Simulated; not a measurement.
# Pt_Ga in GaN (P6_3mc), charge +1, part 2 of 2

Wanted: the geometry of Pt_Ga at charge +1 in GaN (P6_3mc), and the states that it brings. We take a cell of 72 host atoms with 1 Ga taken out and 1 Pt put in.

Plane-wave PAW DFT, r2SCAN; relaxation and single points of a defect supercell at fixed charge in a uniform background.

So far: The structure; Relaxation, r2SCAN.

### Step 3. Single point on the relaxed structure

Level of this step: plane-wave PAW DFT, r2SCAN; single point of a charged defect supercell on the structure relaxed with r2SCAN; PAW set soft_1.

The relaxed structure is kept and the sampling changed to a 2×2×2 shifted mesh. This run also reports how far each state near the gap is spread.

The sampling is now a 2×2×2 shifted mesh.

qp1.point/input.yaml

```yaml
crystal:
  checkpoint: "../qp1.relax.run"
  host: checkpoint
total_charge: 1
basis:
  ecutwfc: 500
  xc_grid: 2
hamiltonian:
  xc: r2scan
  pseudopotentials: { kind: paw, paw: { folder: soft_1 } }
kpoints:
  mp_grid: { grid: [2, 2, 2], shift: [0.5, 0.5, 0.5] }
scf:
  occupations: { method: fermi_dirac, width: 0.01 }
  max_iter: 60
output:
  forces: true
  eigenvalues: true
  charged_corrections:
    epsilon: [5.83, 5.83, 6.02]
    static_epsilon: [10.1, 10.1, 11.19]
    defect_position: [0.444444, 0.555556, 0.499553]
  eigenstates: { localisation: true }
  populations: true
  band_densities: [{ bands: [v1, v1] }, { bands: [c1, c1] }]
  write_density: true
  write_potential: true
  volumetric_format: npy
checkpoint:
  read: "../qp1.relax.run"
  write: "../qp1.point.run"
  compress: false
  write_wavefunctions: false
  write_every: 100000
```

Started as:

```console
$ dft run input.yaml --threads 4 --pin off --max-ram 15073MiB --backend cpu --events-out ev --progress --plain --runs-dir out
```

Numbers of over 12 decimals in the logs are rounded to 6 here.

The program printed:

```text
[...]
crystal.checkpoint: the structure is that of <dir>, a `relax` run, at its step 11: its result, under r2scan at a charge of 1 e; 72 atoms read, 0 with a starting moment; crystal.structure_sha256 for this input is
[...]
Crystal: 72 atoms, lattice volume = 818.845 Å³
Basis set: ecut = 500 eV, 20899 PW (Γ), exchange–correlation on 144×144×160 points (8 copies of the dense FFT grid, shifted against one another)
Bands: 398, of which v1, the nominal top of the filled ones, is band 326 counted from 1 (325 counted from 0)
Symmetry: 1 space group operations
[...]
k-points: 4 of 8 (time reversal used)
[...]
Stability of the state it starts from, as read at its close in the unpolarized treatment: not read negative (Ritz values of 1 − χ₀K, real part plus size of imaginary part, from 1.0 to 1.2, by its mixing steps under no symmetry)
[...]
SCF iter  10: F=-159102.503348 eV  HF=-159102.503348 eV  |F-HF|=5.24e-10  |Δ(HF+E_count)|=   1.07e-8  Δρ=1.26e-6  dr2=8.67e-9  dr2_τ=1.14e-9  ethr=1.53e-11  ⟨swp⟩=7.0  Hψ=8315  notcnv=0
SCF 1 converged in 10 iterations: F = -159102.503348 eV  dr2 = 8.67e-9
[...]
SCF converged after 10 iterations
Free energy (F): -159102.503348 eV
[...]
Internal energy: -159102.503315 eV  (E = F + TS)
E sigma→0 (E₀):  -159102.503332 eV
Entropy (-TS):   -0.000033 eV (-0.000 meV/atom)
Fermi energy:    10.771385 eV
[...]
--- Forces (eV/Å), atoms counted from 1 ---
  atom   1  Ga     0.02788225     0.00292510    -0.00592707
  atom   2  Ga     0.15538736    -0.09508926     0.10344520
  [... 8 atoms left out ...]
  atom  11  N      0.20426417     0.19809046    -0.17700905
  [... 1 atom left out ...]
  atom  13  Ga    -0.01474184     0.04768930     0.02088885
  [... 12 atoms left out ...]
  atom  26  Ga     0.10311200     0.07718755    -0.05833206
  [... 7 atoms left out ...]
  atom  34  Pt    -0.07984517     0.21783000     0.01726429
  atom  35  N      0.17968101    -0.45257579    -0.19647528
  atom  36  N     -0.04424066     0.01740466     0.01898175
  atom  37  Ga    -0.01795461    -0.00169373    -0.01988065
  [... 2 atoms left out ...]
  atom  40  N      0.01536907     0.17906033     0.12936248
  [... 2 atoms left out ...]
  atom  43  N     -0.57067236    -0.06219261     0.06757799
  [... 14 atoms left out ...]
  atom  58  Ga    -0.00907525    -0.06405814     0.00505738
  [... 14 atoms left out ...]
  max |Σ_I F_I| component: 7.49e-3 eV/Å
[...]
F Makov-Payne    = n/a  (the rows are of the electrons' constant alone; dft place-levels tells what screens the charge)
[...]
--- Band table (eV) ---
[...]
[... further k-points left out ...]
--- Löwdin populations: 72 sites ---
  site symbol       q [e]
     0     Ga     12.1352
     1     Ga     12.1493
  [... 8 atoms left out ...]
    10      N      5.7666
  [... 1 atom left out ...]
    12     Ga     12.1527
  [... 12 atoms left out ...]
    25     Ga     12.1502
  [... 7 atoms left out ...]
    33     Pt     16.8043
    34      N      5.7062
    35      N      5.8063
    36     Ga     12.1495
  [... 2 atoms left out ...]
    39      N      5.6773
  [... 2 atoms left out ...]
    42      N      5.7946
  [... 14 atoms left out ...]
    57     Ga     12.1549
  [... 14 atoms left out ...]
  spilling = 0.001830 (of n_electrons = 652.000000)
--- Band densities, each state counted as filled ---
  window                                       electrons  max residual (eV)  cut levels
  bands: [v1, v1]                               2.000000             1.5e-9           0
  bands: [c1, c1]                               2.000000             1.1e-4           0
```

The job ended after 2.9 min (4 threads of Intel Xeon Platinum 8259CL at 2.50GHz (Skylake/Cascade Lake), shared host; peak memory 7.3 GiB; 10 min of CPU time).

Under r2SCAN at a 2×2×2 shifted mesh the largest force component on this structure is 0.57 eV/Å, so it isn't at rest in these settings.

States next to the filling edge at the first k-point, on the run's own zero (eigenstates.tsv). The participation number counts the atoms that a state is spread over, of 72; bands count from 0.

```csv
spin,band,energy (eV),occupation,participation,largest share on,share
both,320,9.025,2.00,43.4,N31,0.04
both,321,9.145,2.00,32.2,Pt34,0.10
both,322,9.202,2.00,32.6,Pt34,0.11
both,323,9.351,2.00,42.6,Pt34,0.06
both,324,9.378,2.00,34.9,Pt34,0.10
both,325,10.309,2.00,4.8,Pt34,0.40
both,326,10.863,0.00,4.7,Pt34,0.40
both,327,11.052,0.00,5.1,Pt34,0.39
both,328,13.535,0.00,68.7,N11,0.02
both,329,14.300,0.00,59.8,N43,0.03
both,330,14.343,0.00,61.3,N32,0.02
```

Under r2SCAN at the first k-point of a 2×2×2 shifted mesh, the highest filled state is spread over 5 of 72 atoms, and the lowest empty one, 0.55 eV above it, is spread over 5 of 72 atoms.

Valence electrons by atom (Löwdin), nearest atoms first, with the excess over far atoms of the same element, which can also hold differences between inequivalent host sites (the log counts sites from 0):

```csv
atom,distance from the centre (Å),electrons,excess
Pt34,0.21,16.804,-
N40,1.90,5.677,-0.133
N35,1.95,5.706,-0.104
N11,2.10,5.767,-0.044
N43,2.16,5.795,-0.016
Ga58,3.16,12.155,0.017
Ga37,3.16,12.150,0.011
Ga13,3.17,12.153,0.014
```

Smooth density of the highest filled band in the ac plane at fractional y = 0.556, through the centre, with atoms of Ga and N and Pt within 0.45 Å of it.

Ten steps, logarithmic in the rise over the least value, from '_' (0.00 Å⁻³) to '@' (0.54 Å⁻³), each cell a mean:
```
______________________________________________________
______________________________________________________
______________________________________________________
______________________________________________________
______________________________________________________
______________________......__________________________
____________________..::--::__________________________
__________________..::====::__________________________
__________________..::----::..________________________
__________________..__..........______________________
________________..--::++++--==--..____________________
________________--**%%####%%##==..________..__________
__________......::##@@%%##%%##--..::::..______________
__________..::..__==**++--==--..::::::..______________
__________......____..::::______........______________
______________________________________________________
______________________________________________________
______________________________________________________
______________________________________________________
______________________________________________________
______________________________________________________
______________________________________________________
______________________________________________________
______________________________________________________
```
Columns run along a (9.5 Å), rows up along c (10.4 Å). Atoms in or near the plane, at fractional coordinates: Ga at (0.11, 0.50), N at (0.11, 0.19), Ga at (0.11, 0.00), N at (0.11, 0.69), Pt at (0.44, 0.49), N at (0.44, 0.19), Ga at (0.44, 0.00), N at (0.45, 0.68), Ga at (0.78, 0.50), N at (0.78, 0.19), Ga at (0.78, 0.00), N at (0.78, 0.69).

Smooth density of the lowest empty band in the ac plane at fractional y = 0.556, through the centre, with atoms of Ga and N and Pt within 0.45 Å of it.

Ten steps, logarithmic in the rise over the least value, from '0' (0.00 Å⁻³) to '9' (0.43 Å⁻³), each cell a mean:
```
000000000000000000000000000
000000000000000000000000000
000000000000000000000000000
000000000011100000000000000
000000001233321000000000000
000000012345531000000000000
000000001357631000000000000
000000000025763100000000000
000000001136863100000000000
000000012223321000000000000
000000123337852111000000000
002210134558973221002210000
001100123478995332001110000
000000111389752331011000000
000000000267643320011000000
000000000134432100000000000
000000000001100000000000000
000000000001110000001000000
000000000002431000013200000
000000000001210000012110000
000000000012100000000110000
000000000011100000000000000
000000000000000000000000000
000000000000000000000000000
```
Columns run along a (9.5 Å), rows up along c (10.4 Å). Atoms in or near the plane, at fractional coordinates: Ga at (0.11, 0.50), N at (0.11, 0.19), Ga at (0.11, 0.00), N at (0.11, 0.69), Pt at (0.44, 0.49), N at (0.44, 0.19), Ga at (0.44, 0.00), N at (0.45, 0.68), Ga at (0.78, 0.50), N at (0.78, 0.19), Ga at (0.78, 0.00), N at (0.78, 0.69).

Valence density in the ac plane at fractional y = 0.556, through the centre, with atoms of Ga and N and Pt within 0.45 Å of it. It is the smooth field of the valence electrons, not physical close to the nuclei.

Values in e/Å³, 13 rows by 16 columns, each cell a mean:
```
 1  6  5  0  0  0  3  7  1  0  0  1  9  2  0  0
 0  0  0  0  0  0  0  0  0  0  0  0  0  0  0  0
 0  0  0  0  0  0  0  0  0  0  0  0  0  0  0  0
 1  2  2  1  0  0  2  2  1  0  0  1  3  1  0  0
 0  2  2  0  0  0  2  2  1  0  0  1  2  1  0  0
 0  2  2  0  0  0  2  2  1  0  0  1  3  1  0  0
 1 16 11  0  0  1  7  9  2  0  0  2 23  4  0  0
 0  1  0  0  0  0  2  3  1  0  0  0  1  0  0  0
 0  0  0  0  0  0  0  0  0  0  0  0  0  0  0  0
 0  1  1  0  0  0  1  1  1  0  0  1  1  1  0  0
 1  3  3  1  0  0  2  3  1  0  0  1  3  2  0  0
 0  1  1  0  0  0  1  1  0  0  0  0  1  1  0  0
 1 12  9  0  0  0  5 16  1  0  0  2 17  3  0  0
```
Columns run along a (9.5 Å), rows up along c (10.4 Å). Atoms in or near the plane, at fractional coordinates: Ga at (0.11, 0.50), N at (0.11, 0.19), Ga at (0.11, 0.00), N at (0.11, 0.69), Pt at (0.44, 0.49), N at (0.44, 0.19), Ga at (0.44, 0.00), N at (0.45, 0.68), Ga at (0.78, 0.50), N at (0.78, 0.19), Ga at (0.78, 0.00), N at (0.78, 0.69).

### Step 4. Outcome

| Quantity | Value |
| --- | --- |
| charge | +1 |
| total moment | none, the run has no spin polarisation |
| energy over the lowest state of this charge, uncorrected | 0.33 eV |
| energy gained in the first finished relaxation of this state as set up | 2.36 eV, from the randomly displaced start |
| largest displacement from the ideal sites | 0.25 Å |
| neighbours of Pt34 | N 2.01, N 2.04, N 2.05, N 2.06, Ga 3.03, N 3.03 Å |
| correction by place-levels, image charge and alignment (r2SCAN) | 0.41 eV |
| move of Pt34 off its site | 0.21 Å |
| highest filled state at the first k-point | spread over 5 of 72 atoms |
| lowest empty state at the first k-point | 0.55 eV above it, spread over 5 of 72 atoms |

At charge +1 the cell relaxes by 2.36 eV from its start (a figure that depends in part on that start) in its first finished relaxation; after the last one (r2SCAN) atoms stand up to 0.25 Å from the ideal sites; at the first k-point the highest filled state is spread over 5 of 72 atoms and the lowest empty one lies 0.55 eV above it. place-levels (r2SCAN) holds charge +1 at 2 μB (lowest) and 0 μB (0.33 eV over the lowest), and puts (+1/0) at 0.90 eV above the valence top, with a gap of 2.35 eV. Another run of this charge, with another spin or start, lies 0.33 eV lower under r2SCAN at a 2×2×2 shifted mesh, so this is not the ground state. The energy fell by 2.357 eV from the randomly displaced start; against the sites as typed, N43 ends farthest off, by 0.25 Å, once the mean shift is taken out. Keep in mind: r2SCAN makes the gap too small and tends to spread out bound carriers; spin–orbit coupling, which can matter with heavy atoms, is left out; force components of up to 0.57 eV/Å remain in a run at the final settings.

[Logs are printed without paths, hosts, clocks, repeated set-up lines and the standing remarks that a program may print on its own settings, such as how far it seeks lower states.]

[Hosts, paths, dates, database ids (printed as entryN), source tags and the programs' standing remarks are cut or masked in the printed files.]

[A defect's name tells the site on which it was built; relaxed atoms can leave that site.]

[For some hosts the program warned that the k-mesh of the response run may be too coarse for force constants and the static dielectric constant; such warnings are not shown here.]
